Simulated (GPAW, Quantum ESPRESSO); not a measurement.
# Near-edge structure at the P K edge of P (Cmce), part 4 of 4

Aim: the P K edge of P (Cmce) by two routes, a Lanczos recursion (XSpectra) and a sum over empty bands (GPAW), to see which features are robust.

Quantum ESPRESSO 7.5 and GPAW 26.7.0; core-hole supercells, plane-wave PAW LDA.

So far. Step 8 (Spectrum with XCH, P atom 1 (Quantum ESPRESSO)): The total-energy difference is 2148.12 eV. One term is added: -15.84 eV, since the hole is spin-paired here and a spin-polarised one costs that much less in the free atom (computed apart). The photon energy is then 2132.28 eV. The functional leaves an error in such absolute values: in the free atom LDA prices this hole 8.5 eV below PBE (computed apart), and PBE is itself good to a few eV.

## (12) Spectrum with XCH, P atom 1 (GPAW)

Level of this step: X-ray absorption from dipole matrix elements to empty bands, plane-wave PAW LDA (GPAW).

The holes are 5.5 Å apart. The excited electron is kept in the cell, where it fills the lowest empty states and screens the hole. After the field has converged, empty bands are computed with the density fixed and the dipole matrix elements are summed.

Contents of xas.py:

```python
import numpy as np
from ase import Atoms
from ase.parallel import parprint, paropen
from gpaw import GPAW, PW, FermiDirac, Mixer, MixerDif, setup_paths
from gpaw.test import gen
setup_paths.insert(0, '.')
gen('P', name='fch1s', xcname='LDA', corehole=(1, 0, 1), write_xml=True)
from gpaw.mpi import world
world.barrier()

atoms = Atoms('P8',
    cell=[[3.3164, 0, 4.3793],
     [-3.3164, 0, 4.3793],
     [1.6582, -5.242, 0]],
    scaled_positions=[[0.51047, 0.90885, 0.79676],
     [0.01047, 0.40885, 0.79676],
     [0.90885, 0.01047, 0.20324],
     [0.40885, 0.51047, 0.20324],
     [0.48953, 0.09115, 0.20324],
     [0.98953, 0.59115, 0.20324],
     [0.09115, 0.98953, 0.79676],
     [0.59115, 0.48953, 0.79676]],
    pbc=True)
atoms.calc = calc = GPAW(legacy_gpaw=True, mode=PW(500, force_complex_dtype=True), xc='LDA', setups={0: 'fch1s'},
    kpts={'size': (4, 4, 4), 'gamma': True}, occupations=FermiDirac(0.1),
    charge=-1, mixer=Mixer(0.1, 5, 50), maxiter=150,
    convergence={'density': 0.0001, 'eigenstates': 1e-6}, txt='scf.txt')
energy = atoms.get_potential_energy() + calc.get_reference_energy()
ef = calc.get_fermi_level()
out = dict(energy=energy, fermi=ef, forces=atoms.get_forces().tolist())
parprint(f'all-electron energy {energy:.4f} eV, Fermi level {ef:.4f} eV')
ev = np.array([[calc.get_eigenvalues(k, s) for k in range(len(calc.get_ibz_k_points()))] for s in range(calc.get_number_of_spins())])
out['homo'], out['lumo'], out['counts'] = ev[ev < ef].max(), ev[ev > ef].min(), sorted(set((ev < ef).sum((0, 2)).tolist()))
out['filled'] = (ev[:, 0] < ef).sum(1).tolist()

from ase.units import Ha
from gpaw.xas import dipole_matrix_elements
nb = int(calc.get_number_of_electrons() / 2) + 94
top, nb = nb, nb + 8 + nb // 12
nscf = calc.fixed_density(kpts={'size': (5, 5, 4), 'gamma': True}, nbands=nb,
    convergence={'bands': top, 'eigenstates': 5e-3}, maxiter=60, txt='nscf.txt')
cell = atoms.cell.array
ops = [cell.T @ U.T @ np.linalg.inv(cell.T) for U in nscf.wfs.kd.symmetry.op_scc]
E = np.arange(-6, 34, 0.1)
fwhm = np.interp(E, [4, 25], [0.9, 3.5])
Y, X, zero, highest = 0, 0, 1e9, 1e9
for spin in range(nscf.get_number_of_spins()):
    wfs = nscf.wfs
    mine = wfs.bd.get_slice()  # this rank's bands
    A = dipole_matrix_elements(wfs.setups[0])
    eps = np.zeros((wfs.kd.nibzkpts, nb))
    d = np.zeros((3, A.shape[1], wfs.kd.nibzkpts, nb), complex)
    for kpt in wfs.kpt_u:
        if kpt.s == spin and 0 in kpt.P_ani:
            eps[kpt.k, mine] = kpt.eps_n * Ha
            d[:, :, kpt.k, mine] = (kpt.weight * wfs.nspins / 2) ** 0.5 * np.inner(A, kpt.P_ani[0])
    world.sum(eps)
    world.sum(d)
    T = np.einsum('amkn,bmkn->abkn', d, d.conj()).real
    T = sum(np.einsum('ai,ijkn,bj->abkn', R, T, R) for R in ops) / len(ops)
    empty = eps > ef
    zero, highest = min(zero, eps[empty].min()), min(highest, eps[:, top - 1].min())
    lines = [(eps, T, empty)] if spin == 0 else lines + [(eps, T, empty)]
for eps, T, empty in lines:
    f = np.einsum('aakn->akn', T).reshape(3, -1)
    x = eps.ravel() - zero
    w = np.interp(x, E, fwhm) / 2.35482
    g = np.exp(-0.5 * ((E[:, None] - x) / w) ** 2) / (w * (2 * np.pi) ** 0.5)
    Y = Y + (f * empty.ravel()) @ g.T
    X = X + (f * ~empty.ravel()) @ g.T
out.update(E=E.round(2).tolist(), xas=Y.tolist(), xes=X.tolist(), zero=zero, valid=highest - zero, nk=len(eps), nb=nb)
for i in range(0, len(E), 10):
    parprint(f'{E[i]:7.2f}', *(f'{v:10.3e}' for v in Y[:, i]))
import json
with paropen('out.json', 'w') as f:
    json.dump(out, f)
```

On the command line:

```sh
OMP_NUM_THREADS=1 mpirun -n 4 gpaw python xas.py
```

Numbers of over 12 decimals in the logs are rounded to 6 here.

The program printed:

```text
Input parameters:
  charge: -1
  convergence: {density: 0.0001,
                eigenstates: 1e-06}
  kpts: {gamma: True,
         size: (4, 4, 4)}
  maxiter: 150
  mixer: {backend: pulay,
          beta: 0.1,
          method: separate,
          nmaxold: 5,
          weight: 50}
  mode: {ecut: 500.0,
         force_complex_dtype: True,
         name: pw}
  occupations: {fixmagmom: False,
                name: fermi-dirac,
                width: 0.1}
  setups: {0: fch1s}

Initialize ...

[... PAW data sets ...]

Reference energy: -72023.285310  # eV

Spin-paired calculation

[... convergence settings ...]
Symmetries present (total): 1
  [... symmetry matrices ...]

64 k-points: 4 x 4 x 4 Monkhorst-Pack grid + [1/8,1/8,1/8]
36 k-points in the irreducible part of the Brillouin zone
       k-points in crystal coordinates                weights
   0:     0.00000000    0.00000000    0.00000000          1/64
   1:     0.00000000    0.00000000    0.25000000          2/64
   2:     0.00000000    0.00000000    0.50000000          1/64
   3:     0.00000000    0.25000000   -0.25000000          2/64
   4:     0.00000000    0.25000000    0.00000000          2/64
   5:     0.00000000    0.25000000    0.25000000          2/64
   6:     0.00000000    0.25000000    0.50000000          2/64
   7:     0.00000000    0.50000000    0.00000000          1/64
   8:     0.00000000    0.50000000    0.25000000          2/64
   9:     0.00000000    0.50000000    0.50000000          1/64
          ...
  35:     0.50000000    0.50000000    0.50000000          1/64

Wave functions: Plane wave expansion
  Cutoff energy: 500.000 eV
  Number of coefficients (min, max): 3819, 3900
  Pulay-stress correction: 0.000000 eV/Ang^3 (de/decut=0.000000)
  Using FFTW library
  Wavefunction extrapolation:
    Improved wavefunction reuse through dual PAW basis

Occupation numbers: Fermi-Dirac:
  width: 0.1000  # eV

Eigensolver
   Davidson(niter=2)

Densities:
  Coarse grid: 30*30*30 grid
  Fine grid: 60*60*60 grid
  Total Charge: 0.000000

Density mixing:
  Method: separate
  Backend: pulay
  Linear mixing parameter: 0.1
  old densities: 5
  Width of damping distribution: 1.1
  Damping of long wavelength oscillations: 50

[... Hamiltonian set-up ...]
Number of atoms: 8
Number of atomic orbitals: 32
Number of bands in calculation: 29
Number of valence electrons: 41
Bands to converge: occupied

... initialized

Initializing position-dependent things.

Density initialized from atomic densities
Creating initial wave functions:
  29 bands from LCAO basis set

                 P

           P
             P       P
       P       P
                 P

           P

Atomic positions and initial magnetic moments

Positions:
   0 P     -0.000000   -4.176616    6.215628    ( 0.0000,  0.0000,  0.0000)
   1 P      0.000000   -4.176616    1.836328    ( 0.0000,  0.0000,  0.0000)
   2 P      3.316400   -1.065384    4.025978    ( 0.0000,  0.0000,  0.0000)
   3 P      0.000000   -1.065384    4.025978    ( 0.0000,  0.0000,  0.0000)
   4 P      1.658200   -1.065384    2.542972    ( 0.0000,  0.0000,  0.0000)
   5 P      1.658200   -1.065384    6.922272    ( 0.0000,  0.0000,  0.0000)
   6 P     -1.658200   -4.176616    4.732622    ( 0.0000,  0.0000,  0.0000)
   7 P      1.658200   -4.176616    4.732622    ( 0.0000,  0.0000,  0.0000)

Unit cell:
           periodic     x           y           z      points  spacing
  1. axis:    yes    3.316400    0.000000    4.379300    30     0.1709
  2. axis:    yes   -3.316400    0.000000    4.379300    30     0.1709
  3. axis:    yes    1.658200   -5.242000    0.000000    30     0.1747

  Lengths:   5.493339   5.493339   5.498017
  Angles:  100.490915  79.509085  74.272564

Effective grid spacing dv^(1/3) = 0.1780

iter:   1   -59.854727
iter:   2   -58.644633   -1.27  -0.93
iter:   3   -57.684285   -1.45  -1.01
iter:   4   -57.635266   -2.90  -1.21
iter:   5   -57.593084   -2.76  -1.36
iter:   6   -57.596577   -2.86  -2.08
iter:   7   -57.582367c  -3.60  -2.17
iter:   8   -57.582415c  -5.08  -2.53
iter:   9   -57.581947c  -4.65  -2.59
iter:  10   -57.581760c  -5.06  -3.04
iter:  11   -57.581717c  -6.16c -3.27
iter:  12   -57.581709c  -6.80c -3.40
iter:  13   -57.581706c  -6.21c -3.46
iter:  14   -57.581702c  -7.13c -3.81
iter:  15   -57.581696c  -7.16c -3.93
iter:  16   -57.581697c  -7.96c -4.15c

Converged after 16 iterations.

Dipole moment: (-0.354632, 0.169692, 0.444012) |e|*Ang

Energy contributions relative to reference atoms: (reference = -72023.285310)

Kinetic:        +57.646957
Potential:      -57.482745
External:        +0.000000
XC:             -57.421398
Entropy (-ST):   -0.117969
Local:           -0.265526
SIC:             +0.000000
--------------------------
Free energy:    -57.640681
Extrapolated:   -57.581697

Showing only first 2 kpts
 Kpt  Band  Eigenvalues  Occupancy
  0    18      4.47941    2.00000
  0    19      4.97464    2.00000
  0    20      6.76113    1.08363
  0    21      7.15204    0.04634

  1    18      4.26268    2.00000
  1    19      5.62900    1.99998
  1    20      6.86006    0.61083
[...]
Fermi level: 6.77789

No gap
No difference between direct/indirect transitions

Forces in eV/Ang:
  0 P    -0.02003    0.13186    0.42518
  1 P     0.01044    0.13154    0.36382
  2 P     0.02219   -0.23515    0.17670
  3 P    -0.02925   -0.22955    0.20852
  4 P    -0.02248   -0.43007    0.28267
  5 P     0.00915   -0.13815   -0.25193
  6 P    -0.55969    0.39835   -0.56791
  7 P     0.58985    0.37406   -0.63875
Scalar-relativistic atomic LDA calculation for P (Phosphorus, Z=15)
Core hole in 1s state (1s occupation: 1.0)
450 radial gridpoints.
|------------------------------------------------|
|------------------------------------------------|
[... the atom generator's iteration count ...]

Energy contributions:
-------------------------
Kinetic:     +261.768075
XC:           -17.966184
Potential:   -505.274962
-------------------------
Total:       -261.473071

state      eigenvalue         ekin         rmax
-----------------------------------------------
1s^1.0 :   -82.316117   109.824186        0.067
2s^2.0 :    -7.841975    17.549438        0.402
2p^6.0 :    -6.203561    17.373857        0.327
3s^2.0 :    -0.984498     2.880452        1.418
3p^3.0 :    -0.625684     2.280322        1.541
-----------------------------------------------
(units: Bohr and Hartree)

Generating PAW setup
Kinetic energy of the core from tauc = 249.749155
Cutoffs:
rc(s)=1.800
rc(p)=1.800
rc(d)=1.800
rc(vbar)=1.620
rc(comp)=1.800
rc(nct)=1.800

Kinetic energy of the core states: 249.166204
Charge: 1.0
Core electrons: 9.0
Valence electrons: 5.0
Pseudo-core charge: 0.082129
Shape function alpha=3.086
Pseudo-electron charge 5.474914
state    eigenvalue         norm
--------------------------------
3s(2) :    -0.984498     1.193424
*s    :     0.015502
3p(3) :    -0.625684     1.001979
*p    :     0.374316
*d    :     0.000000
--------------------------------

Diagonalizing with gridspacing h=0.050

state   all-electron     PAW
-------------------------------
3s:      -0.984498    -0.984928
3p:      -0.625684    -0.626173
*d:                   -0.152187
*f:                   -0.017358
-------------------------------
all-electron energy -72080.8670 eV, Fermi level 6.7779 eV
[...]
31.00  2.399e-06  2.597e-06  2.330e-06
  32.00  2.403e-06  2.752e-06  2.464e-06
  33.00  2.409e-06  2.883e-06  2.528e-06
```

The P K spectrum, P atom 1, excited-electron core hole (neutral cell) (energy from the lowest empty level; intensity scaled to a mean of 1 over the first 20 eV; polarised curves are means over the symmetry-equivalent atoms):

```
E (eV)  isotropic  ε ∥ x  ε ∥ y  ε ∥ z
  -2.0       0.00   0.00   0.00   0.00
  -1.4       0.00   0.00   0.00   0.00
  -0.8       0.04   0.05   0.03   0.03
  -0.2       0.62   0.72   0.54   0.60
   0.4       2.04   2.20   1.91   2.01
   1.0       2.78   3.24   2.33   2.78
   1.6       2.38   2.84   1.86   2.43
   2.2       1.62   1.74   1.50   1.61
   2.8       1.35   1.34   1.27   1.44
   3.4       1.16   1.31   0.94   1.23
   4.0       0.83   0.91   0.87   0.70
   4.6       0.60   0.51   0.77   0.53
   5.2       0.74   0.69   0.75   0.77
   5.8       0.86   0.80   0.87   0.92
   6.4       0.74   0.63   0.84   0.74
   7.0       0.67   0.59   0.76   0.67
   7.6       0.67   0.62   0.76   0.63
   8.2       0.68   0.71   0.72   0.62
   8.8       0.72   0.78   0.68   0.69
   9.4       0.79   0.81   0.77   0.80
  10.0       0.90   0.83   0.95   0.90
  10.6       0.94   0.87   1.02   0.92
  11.2       0.91   0.89   0.95   0.87
  11.8       0.87   0.89   0.89   0.83
  12.4       0.84   0.87   0.85   0.81
  13.0       0.83   0.86   0.81   0.81
  13.6       0.84   0.89   0.77   0.85
  14.2       0.85   0.90   0.74   0.91
  14.8       0.85   0.88   0.72   0.96
  15.4       0.86   0.87   0.73   0.98
  16.0       0.87   0.88   0.77   0.95
  16.6       0.86   0.88   0.82   0.89
  17.2       0.85   0.87   0.85   0.82
  17.8       0.82   0.84   0.88   0.75
  18.4       0.80   0.81   0.89   0.71
  19.0       0.78   0.80   0.86   0.69
  19.6       0.77   0.80   0.81   0.69
  20.2       0.76   0.80   0.76   0.71
  20.8       0.75   0.79   0.72   0.73
  21.4       0.74   0.77   0.69   0.74
  22.0       0.72   0.74   0.67   0.74
  22.6       0.70   0.70   0.65   0.73
  23.2       0.67   0.66   0.62   0.72
  23.8       0.65   0.63   0.59   0.71
  24.4       0.63   0.61   0.57   0.71
  25.0       0.62   0.60   0.56   0.70
  25.6       0.61   0.60   0.54   0.69
  26.2       0.59   0.59   0.53   0.66
  26.8       0.57   0.58   0.52   0.62
  27.4       0.55   0.56   0.52   0.58
  28.0       0.54   0.55   0.52   0.54
  28.6       0.53   0.54   0.53   0.51
```

Main maxima below 24 eV (height): 1.0 eV (2.78), 5.7 eV (0.87) and 10.6 eV (0.94). 

The total-energy difference is 2147.90 eV. With the free-atom term of -15.84 eV for this edge, the photon energy is 2132.06 eV.

## (13) The two programs side by side

The line shapes differ (Lorentzian half width 0.4 eV up to 4 eV, rising linearly to 1.75 eV at 25 eV (not a setting of the program: the run's 0.4 eV curve was folded afterwards with a further Lorentzian above 4 eV), against Gaussian full width 0.9 eV up to 4 eV, rising linearly to 3.5 eV at 25 eV), so both get a further Gaussian of 1.5 eV full width before they are compared; the Lorentzian tails remain.

```
E (eV)  XSpectra  GPAW
 -2.00      0.14  0.01
 -1.25      0.29  0.10
 -0.50      0.72  0.57
  0.25      1.43  1.55
  1.00      1.93  2.26
  1.75      1.91  2.10
  2.50      1.55  1.58
  3.25      1.22  1.19
  4.00      1.02  0.89
  4.75      0.88  0.74
  5.50      0.82  0.76
  6.25      0.81  0.76
  7.00      0.78  0.70
  7.75      0.76  0.68
  8.50      0.78  0.71
  9.25      0.83  0.78
 10.00      0.88  0.87
 10.75      0.90  0.91
 11.50      0.90  0.89
 12.25      0.88  0.86
 13.00      0.87  0.84
 13.75      0.86  0.84
 14.50      0.86  0.85
 15.25      0.86  0.86
 16.00      0.86  0.86
 16.75      0.85  0.85
 17.50      0.83  0.83
 18.25      0.81  0.81
 19.00      0.79  0.79
 19.75      0.77  0.77
 20.50      0.75  0.75
 21.25      0.73  0.74
 22.00      0.71  0.72
 22.75      0.69  0.69
 23.50      0.66  0.66
 24.25      0.64  0.64
 25.00      0.62  0.62
 25.75      0.61  0.60
 26.50      0.59  0.58
 27.25      0.58  0.56
 28.00      0.57  0.54
```

```
                                                                          XSpectra        GPAW
                                                k mesh of the spectrum       6×6×6       5×5×4
                                                           cutoff (eV)         544         500
highest intensity below 16 eV after the common broadening, eV (height)  1.3 (1.99)  1.2 (2.30)
                                    zero, corrected photon energy (eV)      2132.3      2132.1
                                    core time, hole field and spectrum      19 min           -
```

## (14) With and without the hole

XSpectra's curves. Both curves are counted from their own zero, so only the shift of weight within the empty states shows.

```
E (eV)  no hole   XCH
  -2.0     0.06  0.11
  -1.0     0.11  0.24
   0.0     0.34  1.17
   1.0     0.93  2.13
   2.0     1.68  1.89
   3.0     1.68  1.21
   4.0     1.35  0.97
   5.0     1.08  0.73
   6.0     0.90  0.84
   7.0     0.94  0.76
   8.0     0.88  0.68
   9.0     0.71  0.78
  10.0     0.77  0.93
  11.0     0.91  0.93
  12.0     0.89  0.90
  13.0     0.95  0.86
  14.0     0.83  0.91
  15.0     0.93  0.87
  16.0     0.93  0.98
  17.0     0.97  0.83
  18.0     0.91  0.85
  19.0     1.00  0.89
  20.0     0.98  0.76
  21.0     0.83  0.83
  22.0     0.85  0.79
  23.0     0.89  0.72
  24.0     0.72  0.66
  25.0     0.74  0.66
  26.0     0.73  0.70
  27.0     0.74  0.57
  28.0     0.64  0.51
  29.0     0.60  0.56
  30.0     0.60  0.60
  31.0     0.58  0.61
  32.0     0.58  0.64
```

With each curve scaled to its own mean, the area from −2 to 6 eV with the hole is 8.7 against 7.6, and the centre of weight from −1 to 20 eV moves by -0.8 eV: the hole pulls the absorber's empty states down.

## (15) Outcome

| Property | Result |
| --- | --- |
| absorber and edge | P K, atom 1 of the ground-state input (counted from 1) |
| surroundings | 2 P at 2.22 Å and 1 P at 2.24 Å (distorted pyramidal, site symmetry m) |
| highest intensity below 16 eV (XSpectra, narrow line) | 1.3 eV above the zero, height 2.17 |
| photon energy of the zero, with the added terms | 2132.3 eV (raw 2148.1 eV; LDA puts this hole about 8 eV below PBE, itself good to a few eV) |

**Reading.** The two programs agree closely: 11 % r.m.s. remains over the first 14 eV after a relative shift of 0.0 eV, and their photon-energy zeros differ by 0.2 eV. What differs may come from the PAW partial waves, meshes, cutoffs and line shapes. In XSpectra the P K edge of atom 1, with 2 P at 2.22 Å and 1 P at 2.24 Å (distorted pyramidal, site symmetry m), has its highest intensity of the first 16 eV at 1.3 eV above the zero, near 2134 eV in photon energy (LDA puts this hole about 8 eV below PBE, itself good to a few eV), 2.2 times the mean level of the first 20 eV (Lorentzian half width 0.4 eV). In XSpectra: With each curve scaled to its own mean, the area from −2 to 6 eV with the hole is 8.7 against 7.6, and the centre of weight from −1 to 20 eV moves by -0.8 eV: the hole pulls the absorber's empty states down. In XSpectra, at the P K edge of atom 1 polarisation matters most near 1.6 eV, where the curves differ by 0.9 on this scale. 3 further runs of this session are left out of this account as redundant. The unit cell's mesh shows no gap over 0.35 eV. That is right for a metallic compound; for a small-gap or correlated insulator it would be the fault of the functional or of the assumed magnetic order, and the hole would be screened too well. The holes are only 5.5 Å apart, so the shape is probably not converged with cell size; no larger cell was run here. The structure is a published determination, not relaxed.

[Banner, clock and machine lines of the logs are left out without a mark of their own.]

[Logs are printed without paths, hosts, clocks, repeated set-up lines and the standing remarks that a program may print on its own settings, such as how far it seeks lower states.]

[Hosts, paths, dates, database ids (printed as entryN), source tags and the programs' standing remarks are cut or masked in the printed files.]

[Lists of maxima count a maximum above −3 eV only where it reaches 4 % of the highest in the window and stands out from its surroundings by 2 % of it (1.5 % where it reaches 55 %); shoulders and weaker maxima are passed over, and of the rest the first, up to two pre-edge ones and the few strongest are named.]
